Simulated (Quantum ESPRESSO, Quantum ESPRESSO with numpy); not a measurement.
# Ca2Pb: polar coupling, polarons and model mobilities

Wanted: Fröhlich constants, polaron energies and a first estimate of mobilities in Ca2Pb. The cell was relaxed beforehand at this level; its volume lies 2.9 % under that of the starting entry.

Method: DFT PBEsol, scalar-relativistic, plane waves, PseudoDojo stringent norm-conserving pseudopotentials, in Quantum ESPRESSO 7.5.

### 1. The structure

The structure is cubic, space group Fm-3m (No. 225). The conventional cell has a = 7.528 Å, b = 7.528 Å, c = 7.528 Å, α = 90.00°, β = 90.00°, γ = 90.00°. Ca has 4 Pb at 3.26 Å nearest. Pb has 8 Ca at 3.26 Å nearest. Farther neighbours are not listed.

### 2. Ground state

The self-consistent density of the unstrained cell, on which its band runs build.

The input, scf.in:

```
&CONTROL
  calculation = 'scf'
  prefix      = 'x'
  outdir      = './tmp'
  pseudo_dir  = './pseudo'
  tprnfor     = .true.
  tstress     = .true.
/
&SYSTEM
  ibrav       = 0
  nat         = 3
  ntyp        = 2
  ecutwfc     = 88.0
  occupations = 'fixed'
  nbnd        = 23
/
&ELECTRONS
  conv_thr         = 1.0d-12
  mixing_beta      = 0.7
  electron_maxstep = 100
/
ATOMIC_SPECIES
 Ca     40.0780  Ca.upf
 Pb    207.2000  Pb.upf
CELL_PARAMETERS angstrom
     0.000000000    3.764193452    3.764193452
     3.764193452    0.000000000    3.764193452
     3.764193452    3.764193452    0.000000000
ATOMIC_POSITIONS crystal
 Ca     0.750000000   0.750000000   0.750000000
 Ca     0.250000000   0.250000000   0.250000000
 Pb     0.000000000   0.000000000   0.000000000
K_POINTS automatic
 6 6 6 0 0 0
```

The run is started by

```sh
$ OMP_NUM_THREADS=1 mpirun -n 4 pw.x -nk 4 -in scf.in > scf.out
```

The program printed:

```text
Program PWSCF v.7.5

     This program is part of the open-source Quantum ESPRESSO suite
     for quantum simulation of materials; please cite
         "P. Giannozzi et al., J. Phys.:Condens. Matter 21 395502 (2009);
         "P. Giannozzi et al., J. Phys.:Condens. Matter 29 465901 (2017);
         "P. Giannozzi et al., J. Chem. Phys. 152 154105 (2020);
     in publications or presentations arising from this work. More details at

     Message from routine setup:
[...]
Total force =     0.000000     Total SCF correction =     0.000000

     Computing stress (Cartesian axis) and pressure

          total   stress  (Ry/bohr**3)                   (kbar)     P=       -0.00
  -0.00000002   0.00000000   0.00000000           -0.00        0.00        0.00
   0.00000000  -0.00000002   0.00000000            0.00       -0.00        0.00
   0.00000000   0.00000000  -0.00000002            0.00        0.00       -0.00

     Writing all to output data dir ./tmp/x.save/ :
     XML data file, charge density, pseudopotentials, collected wavefunctions

   JOB DONE.
[key lines of the parts left out:]
!    total energy              =    -573.85656514 Ry
convergence has been achieved in  10 iterations
```

Elapsed: 17 s, on 4 MPI ranks of Arm Neoverse V2, shared host; peak memory 0.15 GiB; 66 s of CPU time.

This step gave:

* free energy: -7807.7163 eV
* energy per atom: -2602.5721 eV
* volume per atom: 35.56 Å³
* pressure: 0 GPa
* gap on the ground-state mesh: 0.6215 eV

At this level the gap is 0.62 eV on the k-mesh of the self-consistent run, which can miss the band edges.

### 3. Effective masses

The curvature is taken from levels at small steps around each extremum, in 13 directions and at two step lengths.

The input, bands.in:

```
&CONTROL
  verbosity = 'high'
  calculation = 'bands'
  prefix      = 'x'
  outdir      = './tmp'
  pseudo_dir  = './pseudo'
/
&SYSTEM
  nbnd = 30
  ibrav       = 0
  nat         = 3
  ntyp        = 2
  ecutwfc     = 88.0
  occupations = 'fixed'
/
&ELECTRONS
  diago_full_acc = .true.
  diago_thr_init = 1.0d-9
  conv_thr         = 1.0d-12
  mixing_beta      = 0.7
  electron_maxstep = 100
/
ATOMIC_SPECIES
 Ca     40.0780  Ca.upf
 Pb    207.2000  Pb.upf
CELL_PARAMETERS angstrom
     0.000000000    3.764193452    3.764193452
     3.764193452    0.000000000    3.764193452
     3.764193452    3.764193452    0.000000000
ATOMIC_POSITIONS crystal
 Ca     0.750000000   0.750000000   0.750000000
 Ca     0.250000000   0.250000000   0.250000000
 Pb     0.000000000   0.000000000   0.000000000
K_POINTS crystal
 212
   0.000000000 -0.500000000 -0.500000000 1
   0.000000000 -0.476036400 -0.476036400 1
   0.023963600 -0.500000000 -0.476036400 1
   0.023963600 -0.476036400 -0.500000000 1
   0.016944824 -0.483055176 -0.466110352 1
  -0.016944824 -0.483055176 -0.500000000 1
   0.016944824 -0.466110352 -0.483055176 1
  -0.016944824 -0.500000000 -0.483055176 1
      [... 204 more points cut here ...]
```

The run is started by

```sh
$ OMP_NUM_THREADS=1 mpirun -n 4 pw.x -nk 4 -in bands.in > bands.out
```

The program printed:

```text
[banner, memory and clock lines left out]
Program PWSCF v.7.5

     Atomic positions and unit cell read from directory:
     ./tmp/x.save/

     Message from routine setup:
     using ibrav=0 with symmetry is DISCOURAGED, use correct ibrav instead

     G-vector sticks info

     bravais-lattice index     =            0
     lattice parameter (alat)  =      10.0597  a.u.
     unit-cell volume          =     719.8507 (a.u.)^3
     number of atoms/cell      =            3
     number of atomic types    =            2
     number of electrons       =        42.00
[...]
k =-0.7071 0.0339 0.0000 ( 10074 PWs)   bands (ev):

[...]
10.3118  10.3185  10.7151  10.7250  11.5990  12.1780

          k =-0.7071 0.0000 0.0339 ( 10074 PWs)   bands (ev):

[...]
10.3118  10.3185  10.7151  10.7250  11.5990  12.1780

     [... levels at further points cut ...]
          k =-0.1031-0.4364 0.3581 ( 10043 PWs)   bands (ev):

[...]
-15.0782 -15.0693 -15.0483 -15.0204  -8.4635  -8.4587  -8.4552  -8.4177
    -8.4170  -0.5149   5.0989   6.0124   6.7873   8.4099   9.2449   9.6280
     9.6836  10.1156  10.4651  10.7204  10.9551  11.6086

     XML data file, pseudopotentials, collected wavefunctions
```

It took 2.6 min on 4 MPI ranks; peak memory 0.1 GiB; 10 min of CPU time.

This step gave:

| Item | Value |
| --- | --- |
| gap | 0.6215 eV |
| least direct gap at the extrema | 0.6786 eV |

Principal masses from central differences at 0.008 and 0.03 1/Å; none where several bands meet, where no mass tensor could be fitted or where the gap at the point is too small for a parabola; 0.04 and 0.08 1/Å away from Γ, extrapolated to zero step, since the plane-wave count jumps with k; further search points (duplicates, points on the flank of a listed extremum, points without a mass tensor) are left out. Band extrema:

```
      band  point  k1    k2    k3  valleys in the zone  degeneracy  E - E_VBM (eV)  direct gap there (eV)  m1 (m_e)  m2 (m_e)  m3 (m_e)  DOS mass of one valley (m_e)  conductivity mass (m_e)  non-parabolicity (1/eV)
conduction      X   0  -0.5  -0.5                    3           1          0.6215                 0.6786     0.317     0.317     0.524                         0.375                    0.365                        -
conduction      Γ   0     0     0                    1           1            1.01                  1.238     0.124     0.124     0.124                         0.124                    0.124                        -
   valence      L   0     0  -0.5                    4           2               0                  2.239         -         -         -                             -                        -                        -
```

The refined gap is 0.622 eV, within a few meV of the value on the ground-state mesh. Spin–orbit coupling is left out, and with these heavy atoms it can move the edges and change the masses.

### 4. Deformation potentials

Levels of different cells share no zero. Differences between bands need none; single edges are taken against the potential at the nuclei and a deep semicore band.

This step: DFT PBEsol, scalar-relativistic, plane waves, PseudoDojo stringent norm-conserving pseudopotentials (Quantum ESPRESSO with numpy post-processing).

Numbers from this step:

```yaml
bulk_modulus: 30.8 GPa
conduction_volume_potential: 0.68 eV, from the deepest semicore band
valence_volume_potential: 0.33 eV, from the deepest semicore band
c11: 63.4 GPa
c12: 14.4 GPa
c44: 18.4 GPa
u_of_the_x_valleys: -1.387 eV, Herring-Vogt Xi_u of that conduction valley
effective_acoustic_potentials: 1.16 eV, electrons, as the scattering model takes them: the volume part, with a shear part where a uniaxial potential or b and d were obtained; below cubic symmetry the r.m.s. over the strain directions that were run, each counted once
volume_deformation_potential_of_the_gap: 0.35 eV, dE_gap/dlnV
pressure_coefficient_of_the_gap: -11.4 meV/GPa
```

Central differences at +-0.01; hydro per unit volume strain; trig: xy = yz = xz; mean over a degenerate set; potential at the nuclei: smooth potential under a Gaussian of 0.2 Å, mean over atoms; neither reference gives absolute potentials. Deformation, by row:

```
strain        band  point  kx (Å⁻¹)  ky (Å⁻¹)  kz (Å⁻¹)  dE/d(strain), from the electrostatic potential at the nuclei (eV)  the same from the deepest semicore band (eV)  lowest branch less the mean (eV)  highest branch less the mean (eV)
 hydro  conduction      X    -0.835         0         0                                                              2.936                                          0.68                                 -                                  -
 hydro  conduction      Γ         0         0         0                                                             -1.157                                        -3.413                                 -                                  -
 hydro     valence      L    -0.417     0.417    -0.417                                                              2.586                                          0.33                                 0                                  0
    zz  conduction      X    -0.835         0         0                                                              3.398                                         1.139                                 -                                  -
    zz  conduction      X         0         0    -0.835                                                              2.011                                        -0.248                                 -                                  -
    zz  conduction      Γ         0         0         0                                                             -1.155                                        -3.414                                 -                                  -
    zz     valence      L    -0.417     0.417    -0.417                                                              2.585                                         0.326                            -2.116                              2.116
  trig  conduction      X    -0.835         0         0                                                             -0.002                                         0.016                                 -                                  -
  trig  conduction      Γ         0         0         0                                                             -0.047                                        -0.029                                 -                                  -
  trig     valence      L    -0.417     0.417    -0.417                                                             -1.909                                        -1.892                            -2.919                              2.919
  trig     valence      L    -0.417    -0.417    -0.417                                                              5.629                                         5.646                                 0                                  0
```

One per cent more volume, by uniform scaling, moves the gap of 0.62 eV by +4 meV.

### 5. Zone-centre phonons and dielectric response

The response to fields and displacements at Γ gives ε∞, the Born charges and the optical modes.

This step: DFT PBEsol, scalar-relativistic, plane waves, PseudoDojo stringent norm-conserving pseudopotentials (Quantum ESPRESSO 7.5).

The input, ph.in:

```
phonons
&INPUTPH
  prefix = 'x'
  outdir = './tmp'
  fildyn = 'g.dyn'
  tr2_ph = 1.0d-16
  epsil  = .true.
/
0.000000000 0.000000000 0.000000000
```

scf.in is that of step 2.

The run is started by

```sh
$ OMP_NUM_THREADS=1 mpirun -n 4 ph.x -nk 4 -in ph.in > ph.out
```

The program printed:

```text
[banner, memory and clock lines left out]
Program PHONON v.7.5

     ./tmp/x.save/

     IMPORTANT: XC functional enforced from input :
     Exchange-correlation= PBESOL
                           (   1   4  10   8   0   0   0)
     Any further DFT definition will be discarded
     Please, verify this is what you really want

     G-vector sticks info

     Reading collected, re-writing distributed wavefunctions in ./tmp/

     Number and degeneracy of irreps per q-point
       N         xq(1)         xq(2)         xq(3)   N irreps
[...]
freq (    1) =      -0.370195 [THz] =     -12.348384 [cm-1]
     freq (    2) =      -0.370195 [THz] =     -12.348384 [cm-1]
     freq (    3) =      -0.370195 [THz] =     -12.348384 [cm-1]
[...]
freq (    8) =       5.025427 [THz] =     167.630206 [cm-1]
     freq (    9) =       5.025427 [THz] =     167.630206 [cm-1]
 **************************************************************************

     Mode symmetry, O_h (m-3m)  point group:

     freq (   1-   3) =        -12.3  [cm-1]   --> T_1u G_15  G_4- I
     freq (   4-   6) =        125.5  [cm-1]   --> T_1u G_15  G_4- I
     freq (   7-   9) =        167.6  [cm-1]   --> T_2g G_25' G_5+ R
```

Wall time 10 min (4 MPI ranks); peak memory 0.26 GiB; 40 min of CPU time.

ε∞:

```
15.20  0.00  0.00
 0.00 15.20  0.00
 0.00  0.00 15.20
```

Born charge (rows field, columns displacement), before the sum rule (e), principal values of the symmetric part by kind of site:

```
atom  atoms with these values    low  middle   high   mean
 Ca1                        2   1.69    1.69   1.69   1.69
 Pb3                        1  -3.50   -3.50  -3.50  -3.50
```

In full for Ca1:

```
1.69 0.00 0.00
0.00 1.69 0.00
0.00 0.00 1.69
```

Normalised displacements of the dynamical-matrix file; no sum rule. Modes at Γ, with each element's share of the kinetic energy (negative means imaginary):

```
mode  frequency (cm⁻¹)           symmetry  Ca %  Pb %
   1             -12.3   T_1u G_15 G_4- I    29    71
   2             -12.3   T_1u G_15 G_4- I    29    71
   3             -12.3   T_1u G_15 G_4- I    29    71
   4             125.5   T_1u G_15 G_4- I    71    29
   5             125.5   T_1u G_15 G_4- I    71    29
   6             125.5   T_1u G_15 G_4- I    71    29
   7             167.6  T_2g G_25' G_5+ R   100     0
   8             167.6  T_2g G_25' G_5+ R   100     0
   9             167.6  T_2g G_25' G_5+ R   100     0
```

Displacements in mode 1 (-12.3 cm⁻¹), the largest set to 1:
```
Ca1 -0.22  1.00  0.93
Ca2 -0.22  1.00  0.93
Pb3 -0.22  0.98  0.91
```

Displacements in mode 8 (167.6 cm⁻¹), the largest set to 1:
```
Ca1 -0.28 -0.45  1.00
Ca2  0.28  0.45 -1.00
Pb3  0.00  0.00  0.00
```

The three lowest modes stand at up to 12 cm⁻¹ in size, where pure translations would give zero. The sum of the Born charges reaches 0.12 e in its largest component instead of zero, a small numerical miss.

### 6. dynmat.x

The dynamical matrix is diagonalised with the sum rule, and the modes' dipoles give the ionic part of the static constant.

The input, dynmat.in:

```
&INPUT
  fildyn = 'g.dyn'
  asr    = 'simple'
  fileig = 'dynmat.eig'
  lperm  = .true.
/
```

The run is started by

```sh
$ dynmat.x -in dynmat.in > dynmat.out
```

The program printed:

```text
[banner, memory and clock lines left out]
Program DYNMAT v.7.5

     Reading Dynamical Matrix from file g.dyn
     ...Force constants read
     ...epsilon and Z* read
     A direction for q was not specified:TO-LO splitting will be absent

     Polarizability (A^3 units)
     multiply by 0.174398 for Clausius-Mossotti correction
       120.555365   -0.000000    0.000000
        -0.000000  120.555365   -0.000000
         0.000000   -0.000000  120.555365

     IR activities are in (D/A)^2/amu units

# mode   [cm-1]    [THz]      IR
    1     -0.00   -0.0000    0.0000
[...]
... with zone-center polar mode contributions
[...]
-0.000000   21.142673    0.000000
         0.000000    0.000000   21.142673

0    -0.103484   0.000000   )
 (  0.691204   0.000000     0.107366   0.000000     0.103484   0.000000   )
 ( -0.000000   0.000000    -0.000000   0.000000     0.000000   0.000000   )
     freq (    9) =       5.060415 [THz] =     168.797263 [cm-1]
 ( -0.085076   0.000000    -0.119080   0.000000     0.691796   0.000000   )
 (  0.085076   0.000000     0.119080   0.000000    -0.691796   0.000000   )
 ( -0.000000   0.000000     0.000000   0.000000     0.000000   0.000000   )
 **************************************************************************
```

It took 0.47 s on 1 thread; peak memory 0.22 GiB.

Unit eigenvectors of the mass-weighted matrix after the sum rule; no LO-TO term. Modes at Γ, with each element's share of the kinetic energy:

```
mode  frequency (cm⁻¹)           symmetry  Ca %  Pb %
   1               0.0   T_1u G_15 G_4- I    28    72
   2               0.0   T_1u G_15 G_4- I    28    72
   3               0.0   T_1u G_15 G_4- I    28    72
   4             126.7   T_1u G_15 G_4- I    72    28
   5             126.7   T_1u G_15 G_4- I    72    28
   6             126.7   T_1u G_15 G_4- I    72    28
   7             168.8  T_2g G_25' G_5+ R   100     0
   8             168.8  T_2g G_25' G_5+ R   100     0
   9             168.8  T_2g G_25' G_5+ R   100     0
```

Displacements in mode 4 (126.7 cm⁻¹), the largest set to 1:
```
Ca1  0.00  0.00  1.00
Ca2  0.00  0.00  1.00
Pb3  0.00  0.00 -0.39
```

Displacements in mode 9 (168.8 cm⁻¹), the largest set to 1:
```
Ca1 -0.12 -0.17  1.00
Ca2  0.12  0.17 -1.00
Pb3  0.00  0.00  0.00
```

Each mode apart, no LO-TO term. Infrared lines, with heights relative to the strongest:

```
position (cm⁻¹)  lines merged              label  IR intensity, relative
            127             3   T_1u G_15 G_4- I                     100
            169             3  T_2g G_25' G_5+ R                     0.0
```

ε₀ (ions relaxed, fixed cell):

```
21.14  0.00  0.00
 0.00 21.14  0.00
 0.00  0.00 21.14
```

The highest mode in this list at Γ, 168.8 cm⁻¹, is mostly motion of Ca (100 % of the kinetic energy). The infrared spectrum is led by the line at 127 cm⁻¹ (T_1u G_15 G_4- I).

### 7. Zone-centre modes with the field of longitudinal waves

The input, dynmat.in:

```
&INPUT
  fildyn = 'g.dyn'
  asr    = 'simple'
  fileig = 'dynmat.eig'
  q(1)   = 1.0
  q(2)   = 0.0
  q(3)   = 0.0
/
```

The run is started by

```sh
$ dynmat.x -in dynmat.in > dynmat.out
```

The program printed:

```text
[banner, memory and clock lines left out]
Program DYNMAT v.7.5

     Reading Dynamical Matrix from file g.dyn
     ...Force constants read
     ...epsilon and Z* read

     Polarizability (A^3 units)
     multiply by 0.174398 for Clausius-Mossotti correction
       120.555365   -0.000000    0.000000
        -0.000000  120.555365   -0.000000
         0.000000   -0.000000  120.555365

     IR activities are in (D/A)^2/amu units

# mode   [cm-1]    [THz]      IR
    1     -0.00   -0.0000    0.0000
    2     -0.00   -0.0000    0.0000
    3      0.00    0.0000    0.0000
[...]
freq (    7) =       5.060415 [THz] =     168.797263 [cm-1]
 (  0.310927   0.000000     0.635078   0.000000     0.000000   0.000000   )
 ( -0.310927   0.000000    -0.635078   0.000000    -0.000000   0.000000   )
 (  0.000000   0.000000     0.000000   0.000000     0.000000   0.000000   )
     freq (    8) =       5.060415 [THz] =     168.797263 [cm-1]
[...]
freq (    9) =       5.060415 [THz] =     168.797263 [cm-1]
[...]
( -0.306507   0.000000     0.150062   0.000000     0.619302   0.000000   )
 ( -0.000000   0.000000    -0.000000   0.000000     0.000000   0.000000   )
 **************************************************************************
```

Run time: 0.47 s. Hardware: 1 thread; peak memory 0.22 GiB.

(Part 1 of 2 ends here.)

[Launcher and loader lines and one remark on files are left out of these logs.]

[Logs are printed without paths, hosts, clocks, repeated set-up lines and the standing remarks that a program may print on its own settings, such as how far it seeks lower states.]

[Hosts, paths, dates, database ids (printed as entryN), source tags and the programs' standing remarks are cut or masked in the printed files.]
